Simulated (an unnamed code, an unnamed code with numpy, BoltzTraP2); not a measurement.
## SiC (Moissanite 3C): hole mobility, acoustic against temperature, fitted and tested on a withheld row

System: SiC (Moissanite 3C), 1 Si and 1 C in the cell, space group F-43m. Cell as run: a = 3.061, b = 3.061, c = 3.061 Å, angles 60.0, 60.0, 60.0°, 2 atoms. From the study “SiC (Moissanite 3C): polar coupling, polarons and model mobilities”.

Method: DFT LDA, scalar-relativistic, plane waves, PAW (unnamed code). Settings shared by all rows: cutoff 420 eV. The relaxation-time mobilities include in-scattering, computed again from the inputs after a first pass without it. The continuum model cannot tell whether a carrier traps itself on a few atoms, as holes do in many halides and oxides. Two models stand side by side: the polaron model dresses the carrier and counts polar modes alone, while the relaxation-time model keeps the bare mass and adds acoustic and impurity scattering, so their mobilities need not agree. Hellwarth's formula also reads low where kT is well under the phonon energy, by about 3kT/2ħω. These are closed-form models on parabolic, isotropic bands, good for trends.

Models at n = N_ionised = 1e16 cm^-3; no intervalley or optical deformation scattering.

Computed values, one withheld:

| temperature (K) | hole mobility, acoustic (cm²/Vs) |
| --- | --- |
| 100 | 1940 |
| 150 | 1060 |
| 200 | 685 |
| 300 | 373 |
| 400 | ? |
| 500 | 173 |
| 700 | 105 |

Fit the rows given and predict the hole mobility, acoustic at temperature = 400 K.

**Law.** Phonon-limited mobilities often follow a power of the temperature over a limited range, a straight line of ln μ against ln T. Only rows from 200 K up are used. In symbols, ln μ = c0 + c1 ln T, with hole mobility, acoustic in cm²/Vs.

**Fit.** Least squares on 4 rows: the means are 5.94195 for ln T and 5.56458 for ln μ; the sums about the means are Sxx = 0.916402 and Sxy = -1.37285. So c1 = Sxy/Sxx = -1.4981 and c0 = 5.56458 − c1 × 5.94195 = 14.466.

| temperature (K) | ln T | ln μ | computed | fit | computed − fit |
| --- | --- | --- | --- | --- | --- |
| 200 | 5.2983 | 6.5294 | 685 | 684.5 | 0.5 |
| 300 | 5.7038 | 5.9216 | 373 | 372.8 | 0.2 |
| 500 | 6.2146 | 5.1533 | 173 | 173.5 | -0.5 |
| 700 | 6.5511 | 4.6540 | 105 | 104.8 | 0.2 |

The exponent is c1 = -1.5, so μ goes as T^-1.5 over this range. This recovers the T^(−3/2) law that the deformation-potential formula has built in.

**Prediction.** At temperature = 400 K, ln T = 5.9915, the fit gives ln μ = 5.4901, so the law predicts 242.3 cm²/Vs. The computed value is 242 cm²/Vs, within one unit of its last digit of the prediction. The row lies between fitted rows, so this is an interpolation.

Measured cost of this study's runs, whether or not they are used above (LDA, SiC, 2 atoms), all on 2 threads of Arm Neoverse V2, shared host:

| program | run | k-mesh | cutoff | dense mesh | runs | wall time |
| --- | --- | --- | --- | --- | --- | --- |
| unnamed code | SCF | 8×8×8 | 420 eV | – | 2 | 0.4 to 2.3 s each |
| unnamed code | cell relaxation | 10×10×10 | 420 eV | – | 2 | 1.1 to 3.8 s each |
| unnamed code | SCF, dense-mesh levels and bands, from a saved state | 10×10×10 | 420 eV | 24×24×24 | 1 | 3.6 s |
| unnamed code | SCF and states at listed k-points, from a saved state | 10×10×10 | 420 eV | – | 1 | 1.4 s |
| BoltzTraP2 | BoltzTraP2 interpolation and integration | – | – | 24×24×24 | 1 | 6.4 s |
| unnamed code | SCF and states at listed k-points | 8×8×8 | 420 eV | – | 4 | 0.63 to 0.98 s each |
| unnamed code | relaxation of atoms and states at listed k-points | 8×8×8 | 420 eV | – | 2 | 3 s each |
| unnamed code | DFPT phonons | 10×10×10 | 420 eV | – | 1 | 10 s |

[Hosts, paths, dates, database ids (printed as entryN), source tags and the programs' standing remarks are cut or masked in the printed files.]
